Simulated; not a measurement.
## SrAl2 with a Sr vacancy: spectral function in the small cell's zone

Aim: the bands of SrAl2 with a Sr vacancy unfolded onto the small cell's zone, to see what the defect does to them.

Calculated with an electronic-structure code; DFT, r2SCAN, plane-wave PAW, default files, scalar-relativistic.

## (1) The host crystal

Symmetry: Fd-3m, No. 227, cubic system. The conventional cell has a = 8.257 Å, b = 8.257 Å, c = 8.257 Å, α = 90.00°, β = 90.00°, γ = 90.00°. Nearest to Sr lie 12 Al at 3.42 Å and 4 Sr at 3.58 Å. Nearest to Al lie 6 Al at 2.92 Å and 6 Sr at 3.42 Å. Farther neighbours are not listed.

## (2) The host crystal

The perfect host is the reference for the supercell.

Contents of input.yaml:

```yaml
crystal:
  lattice:
    - [0.0, 4.1287469659, 4.1287469659]
    - [4.1287469659, 0.0, 4.1287469659]
    - [4.1287469659, 4.1287469659, 0.0]
  atoms:
    - { symbol: Sr, position: [0.75, 0.75, 0.75] }
    - { symbol: Sr, position: [0.5, 0.5, 0.5] }
    - { symbol: Al, position: [0.125, 0.125, 0.625] }
    - { symbol: Al, position: [0.125, 0.625, 0.125] }
    - { symbol: Al, position: [0.625, 0.125, 0.125] }
    - { symbol: Al, position: [0.125, 0.125, 0.125] }
kpoints:
  mp_grid: { grid: [8, 8, 8] }
  band_path:
    path:
      - [[0.0, 0.0, 0.0], [0.5, 0.0, 0.5], [0.625, 0.25, 0.625]]
      - [[0.375, 0.375, 0.75], [0.0, 0.0, 0.0], [0.5, 0.5, 0.5], [0.5, 0.25, 0.75], [0.5, 0.0, 0.5]]
    npoints: 11
scf:
  occupations: { method: fermi_dirac, width: 0.05 }
  n_extra_bands: 12
hamiltonian:
  xc: r2scan
  pseudopotentials: { kind: paw }
output:
  forces: true
  stress: true
  dos:
    projected: true
    de: 0.05
    e_range: [-30, 12]
    nscf_kmesh: { grid: [12, 12, 12] }
  fatbands: true
```

Launch:

```sh
dft run input.yaml --threads 4 --pin off --max-ram 12288MiB --backend cpu --events-out ev --progress --plain --runs-dir out
```

Numbers of over 12 decimals in the logs are rounded to 6 here.

What it wrote:

```text
scf.n_extra_bands = 12 over 16 filled bands (N_el = 32.0): the run solves 28 bands
Engine: dft, x86_64-unknown-linux-gnu
Pseudopotentials: kind: paw
Pseudopotential: Sr, paw, valence charge 10, recommended cutoff 500 eV (meta_gga), Sr.paw
Pseudopotential: Al, paw, valence charge 3, recommended cutoff 500 eV (meta_gga), Al.paw
Functional definition: r2SCAN
  parameter k0 = 0.174
  parameter k1 = 0.065
  parameter a1 = 4.9479
  exchange = r2scan_x(k0 = k0, k1 = k1, a1 = a1)
  correlation = r2scan_c
Crystal: 6 atoms, lattice volume = 140.762 Å³
Basis set: ecut = 500 eV, 3527 PW (Γ), exchange–correlation on 180×180×180 points (64 copies of the dense FFT grid, shifted against one another)
Bands: 28, of which v1, the nominal top of the filled ones, is band 16 counted from 1 (15 counted from 0)
Symmetry: 48 space group operations
Space group: Fd-3m (ITA 227), of the structure as read, at distance tolerance 5.2e-5 Å
k-points: 29 of 512
Non-local potential: Sr, projectors of the file, l = 0: 3, l = 1: 2, l = 2: 2
Non-local potential: Al, projectors of the file, l = 0: 2, l = 1: 2, l = 2: 1
PAW form: soft (Blöchl's): semilocal exchange-correlation on the pseudo side does not see the compensation charge
PAW frozen core: Sr, regenerated for the run's functional (the file was generated under x = pbe(κ = 0.804, μ = 0.219515), c = pbe(β = 0.066725))
PAW frozen core: Al, regenerated for the run's functional (the file was generated under x = pbe(κ = 0.804, μ = 0.219515), c = pbe(β = 0.066725))
PAW one-centre angular grid: Sr, 302 points (default); XC on 160 Gauss nodes
PAW one-centre angular grid: Al, 302 points (default); XC on 160 Gauss nodes
Initial density: superposition of atomic densities (neutral atoms: chi_scale 0, normalization atom), corrected by the library's trained network
Initial wavefunctions: pseudopotential atomic-orbital guess
Functional: x = r2scan, c = r2scan; τ floored in thin density (d = 2e-4 eV/Å³)
SCF iter   1: F=—  HF=-9273.463545 eV  |F-HF|=—  |Δ(HF+E_count)|=         —  Δρ=2.94e-3  dr2=2.40e-2  dr2_τ=2.47e-2  ethr=1.77e-3  ⟨swp⟩=9.6  Hψ=5848  notcnv=0  defer=26
preconditioner: auto → Kerker (q_TF=auto, 2.131 Å⁻¹)  [metal: Δε(μ)=0.036 eV  Ē_g=6.962 eV  σ=0.050 eV  W_gap=0.18  n_scr=14 (ndim 8)  ℏωp=12.5 eV  f_vac=0.000  D(μ)=2.48/eV (n_scr^D=14)]
SCF iter   2: F=—  HF=-9273.612604 eV  |F-HF|=—  |Δ(HF+E_count)|=   1.49e-1  Δρ=2.30e-3  dr2=1.45e-2  dr2_τ=1.89e-4  ethr=7.51e-5  ⟨swp⟩=2.1  Hψ=1748  notcnv=0  defer=103
SCF iter   3: F=—  HF=-9273.612812 eV  |F-HF|=—  |Δ(HF+E_count)|=   2.08e-4  Δρ=5.23e-4  dr2=1.15e-3  dr2_τ=8.10e-5  ethr=4.53e-5  ⟨swp⟩=2.9  Hψ=1318  notcnv=0  defer=103
SCF iter   4: F=—  HF=-9273.612819 eV  |F-HF|=—  |Δ(HF+E_count)|=   7.25e-6  Δρ=2.47e-4  dr2=6.77e-5  dr2_τ=2.14e-6  ethr=3.59e-6  ⟨swp⟩=2.0  Hψ=935  notcnv=0  defer=103
SCF iter   5: F=—  HF=-9273.612928 eV  |F-HF|=—  |Δ(HF+E_count)|=   1.09e-4  Δρ=4.76e-5  dr2=5.36e-6  dr2_τ=7.31e-8  ethr=2.11e-7  ⟨swp⟩=2.1  Hψ=973  notcnv=0  defer=103
SCF iter   6: F=—  HF=-9273.612931 eV  |F-HF|=—  |Δ(HF+E_count)|=   3.09e-6  Δρ=1.10e-5  dr2=1.94e-7  dr2_τ=1.03e-8  ethr=1.67e-8  ⟨swp⟩=2.1  Hψ=1150  notcnv=0  defer=103
SCF iter   7: F=-9273.612931 eV  HF=-9273.612931 eV  |F-HF|=6.21e-9  |Δ(HF+E_count)|=   1.23e-7  Δρ=3.50e-6  dr2=2.61e-8  dr2_τ=4.20e-10  ethr=3.13e-10  ⟨swp⟩=12.7  Hψ=4738  notcnv=0
SCF 1 converged in 7 iterations: F = -9273.612931 eV  dr2 = 2.61e-8
  greatest PAW one-centre occupation: 0.988 electrons in one spin orbital (limit 2), on the Sr atom at site 1 (counted from 0), in its partial waves of l = 0
NSCF: frozen V_eff on 68 k-points
NSCF: frozen V_eff on 72 k-points
SCF converged after 7 iterations
Free energy (F): -9273.612931 eV
Harris-Foulkes:  -9273.612931 eV  (|F-HF|=6.21e-9)
Internal energy: -9273.592062 eV  (E = F + TS)
E sigma→0 (E₀):  -9273.602496 eV
Entropy (-TS):   -0.020869 eV (-3.478 meV/atom)
Fermi energy:    7.585822 eV
--- Per-component energies (eV) ---
  E_band       = -172.075705
  E_kinetic    = 580.838551
  E_local      = -1380.951121  (includes V_loc(G=0)·N_el)
  E_nonlocal   = 441.605557
  E_hartree    = 367.821140
  E_xc         = -471.626764
  E_vxc        = -475.557861  (∫ρ·V_xc dr)
  E_paw        = -7323.622829  (= ΣΔE_a)
  E_vpaw       = -96.518910  (= ΣTr[D̂ρ^β])
  E_aug_tail   = -0.000004  (compensation charges beyond the density's cutoff)
  E_vtau       = 22.869723  (kinetic-family band-sum trace: ∫τ·v_τ [+ j·A + Jᵃ·Aᵃ] dr)
  E_ewald      = -1487.124086
  E_core_change = -0.532505  (= ΣΔE_core)
  E_smearing   = -0.020869  (= −TS)
  E_closure    = 0.000000  (closes the sum)
  Σ components = -9273.612931   (vs F -9273.612931, Δ=0.00e0)
--- Forces (eV/Å), atoms counted from 1 ---
  atom   1  Sr     0.00000000    -0.00000000    -0.00000000
  atom   2  Sr    -0.00000000     0.00000000     0.00000000
  atom   3  Al    -0.00000000     0.00000000    -0.00000000
  atom   4  Al    -0.00000000    -0.00000000     0.00000000
  atom   5  Al     0.00000000     0.00000000    -0.00000000
  atom   6  Al    -0.00000000     0.00000000     0.00000000
  max |Σ_I F_I| component: 1.85e-17 eV/Å
--- Stress (GPa, compression-positive) ---
        0.129061      -0.000000      -0.000000
       -0.000000       0.129061       0.000000
        0.000000       0.000000       0.129061
  P = ⅓ Tr σ = 0.1291 GPa (1.291 kbar)
--- Band table (eV; the first three rows and the last of 29) ---
  k-point 0: bands = [... 12 lower, 5.0341, 5.6205, 5.6205, 5.6205, 6.2040, 6.2040, 9.1685, 11.2304, ... 8 higher]
  k-point 1: bands = [... 12 lower, 4.9885, 5.7844, 5.7844, 6.2408, 6.5256, 6.5256, 9.5568, 10.7935, ... 8 higher]
  k-point 2: bands = [... 12 lower, 4.7758, 5.9918, 5.9918, 7.2343, 7.2343, 7.4521, 9.8962, 10.4571, ... 8 higher]
  k-point 28: bands = [... 12 lower, 6.5002, 6.5002, 6.6089, 6.6089, 8.8380, 8.8380, 10.2650, 10.2650, ... 8 higher]
```

Wall time 6.9 s (4 threads of Intel Xeon 6975P-C (Granite Rapids), shared host); peak memory 0.94 GiB; 26 s of CPU time.

Reading the cycles: dr2 is the Hartree energy of the density residual (eV), the measure of convergence; HF is the Harris–Foulkes estimate of the energy, which meets the free energy F at convergence.

This step gave:

```yaml
free_energy: -9273.6129 eV
energy_at_zero_smearing: -9273.6025 eV
smearing_term_ts: 0.02087 eV
fermi_energy: 7.586 eV
symmetry_operations: 48
pressure: 0.1291 GPa
zero_of_energy: Fermi level
share_of_occupied_states_in_no_projected_shell: 0.0238 of the occupied states in the window
dos_at_the_fermi_level: 2.700 states/eV/cell
```

The electronic bands at the labelled points (eV, zero at the Fermi level; # counts the bands kept):

```
          point     #5     #6     #7     #8     #9    #10   #11   #12
              Γ  -2.60  -2.02  -2.02  -2.02  -1.44  -1.44  1.53  3.59
0.55 of the way  -2.82  -2.03  -0.80  -0.19  -0.19   0.05  2.96  3.00
              X  -2.69  -2.69   0.68   0.68   1.42   1.42  1.49  1.49
0.45 of the way  -2.62  -2.22   0.27   0.63   0.67   1.47  1.93  2.33
              U  -2.38  -1.22  -0.40  -0.21   0.61   1.32  2.45  2.63
      jump to K  -2.38  -1.22  -0.40  -0.21   0.61   1.32  2.45  2.63
0.55 of the way  -2.20  -1.70  -1.28  -1.06  -0.28   0.42  2.48  2.60
              Γ  -2.60  -2.02  -2.02  -2.02  -1.44  -1.44  1.53  3.59
0.55 of the way  -2.90  -1.61  -1.61  -0.26  -0.26   0.05  2.11  2.99
              L  -3.02  -1.37  -1.37   0.77   0.77   1.05  2.23  2.27
0.55 of the way  -1.80  -1.52  -0.87  -0.21   0.55   1.85  1.94  2.16
              W  -1.14  -1.14  -1.03  -1.03   1.20   1.20  2.63  2.63
0.55 of the way  -2.18  -2.18   0.08   0.08   1.13   1.13  2.42  2.42
              X  -2.69  -2.69   0.68   0.68   1.42   1.42  1.49  1.49
```

Of the projections kept (Sr s, Al s, Al p, not projected), the largest for each band there; the rest of the weight can lie on other orbitals:

```
point         #5         #6         #7         #8         #9        #10                 #11                 #12
    Γ  Al s 0.91  Al p 0.95  Al p 0.95  Al p 0.95  Al p 0.90  Al p 0.90           Sr s 0.54  not projected 0.98
    X  Al p 0.78  Al p 0.78  Al p 0.80  Al p 0.80  Al p 0.85  Al p 0.85  not projected 0.42  not projected 0.42
    U  Al p 0.81  Al p 0.82  Al p 0.90  Al p 0.71  Al p 0.77  Al s 0.39  not projected 0.95  not projected 0.87
    K  Al p 0.81  Al p 0.82  Al p 0.90  Al p 0.71  Al p 0.77  Al s 0.39  not projected 0.95  not projected 0.87
    Γ  Al s 0.91  Al p 0.95  Al p 0.95  Al p 0.95  Al p 0.90  Al p 0.90           Sr s 0.54  not projected 0.98
    L  Al p 0.88  Al p 0.94  Al p 0.94  Al p 0.73  Al p 0.73  Sr s 0.64           Al p 0.52           Al p 0.44
```

Simulated valence spectra by photon energy, shown to 13 eV, since a deeper line would dwarf them at some energies; the 100 % can be that line's tail at the edge; this run's widths, added to any smearing of the DOS itself: Gaussian 0.6 eV, Lorentzian 0.1 eV. Intensity against binding energy, zero at the Fermi level; values in % of the maximum within 13 eV:

```
binding energy (eV)  21.2 eV  60 eV  1486.7 eV  5414.7 eV  5950 eV
               -1.0     1.44   1.16      0.866      0.736    0.731
               -0.5     7.73   4.97       3.42       2.72     2.71
                0.0     65.7   40.6       27.3       21.4     21.3
                0.5     95.7   66.5       41.8       32.3     32.2
                1.0     85.0   77.7       38.1       27.2     27.0
                1.5     67.7   84.9       35.7       25.7     25.5
                2.0     43.8   73.3       33.3       28.2     28.4
                2.5     30.0   49.8       28.1       26.5     26.7
                3.0     26.1   33.0       31.3       30.8     30.8
                3.5     65.7   86.2       88.5       87.8     87.7
                4.0     54.0   84.7       80.9       83.3     83.6
                4.5     25.5   47.0       42.7       46.7     47.2
                5.0     8.55   15.8       14.1       14.6     14.7
                5.5     10.1   18.7       16.9       16.9     16.9
                6.0     18.6   35.2       32.9       33.4     33.4
                6.5     24.4   45.8       44.2       45.0     45.1
                7.0     19.1   33.7       35.9       36.7     36.7
                7.5     30.3   51.1       59.9       63.6     63.8
                8.0     22.8   37.1       47.8       53.9     54.3
                8.5     10.9   16.8       24.4       29.2     29.7
                9.0     2.48   3.79       6.06       7.30     7.39
                9.5    0.466  0.801       1.60       1.74     1.73
               10.0    0.263  0.496       1.27       1.33     1.31
               10.5    0.189  0.390       1.23       1.28     1.26
               11.0    0.147  0.338       1.29       1.33     1.31
               11.5        -  0.313       1.41       1.45     1.42
               12.0        -  0.305       1.59       1.63     1.60
               12.5        -  0.312       1.84       1.88     1.84
```

The spectra weight each projected shell by its atomic cross section (Dirac–Hartree–Slater) and angular factor, for linear light with the analyser at 0° from the polarisation. Broadening, on top of any smearing of the DOS itself: a Gaussian of 0.6 eV and a Lorentzian of 0.1 eV plus 0 times the binding energy (full widths), Fermi edge at 77 K. Curves are cut 10 eV under the photon energy, above any shell that the free atom's threshold puts out of reach, or at the lower edge of the window: 11.2 eV at 21.2 eV, 19.8 eV at 60 eV, 19.8 eV at 1486.7 eV, 19.8 eV at 5414.7 eV and 19.8 eV at 5950 eV. Dipole terms alone, which is rough above 3 keV; no background, satellites or final-state effects.

Share of each shell in the spectrum's area (%), by photon energy:

```
 shell  21.2 eV  60 eV  1486.7 eV  5414.7 eV  5950 eV
 Sr 5s      1.3    0.8        0.7        1.4      1.5
 Sr 4p      0.0   43.2       89.9       90.3     90.1
 Al 3s     35.9   22.7        7.5        7.8      7.9
 Al 3p      9.4   32.8        1.3        0.3      0.3
Sr 4d*     52.4    0.5        0.6        0.1      0.1
```

At the Fermi level the DOS is 2.70 states/eV a cell.

(Part 1 of 3 ends here.)

[Logs are printed without paths, hosts, clocks, repeated set-up lines and the standing remarks that a program may print on its own settings, such as how far it seeks lower states.]

[Hosts, paths, dates, database ids (printed as entryN), source tags and the programs' standing remarks are cut or masked in the printed files.]

[Maps of the electrostatic potential energy from the program leave out the sawtooth potential of an applied field or a dipole correction, so their vacuum need not be flat; work functions include it.]
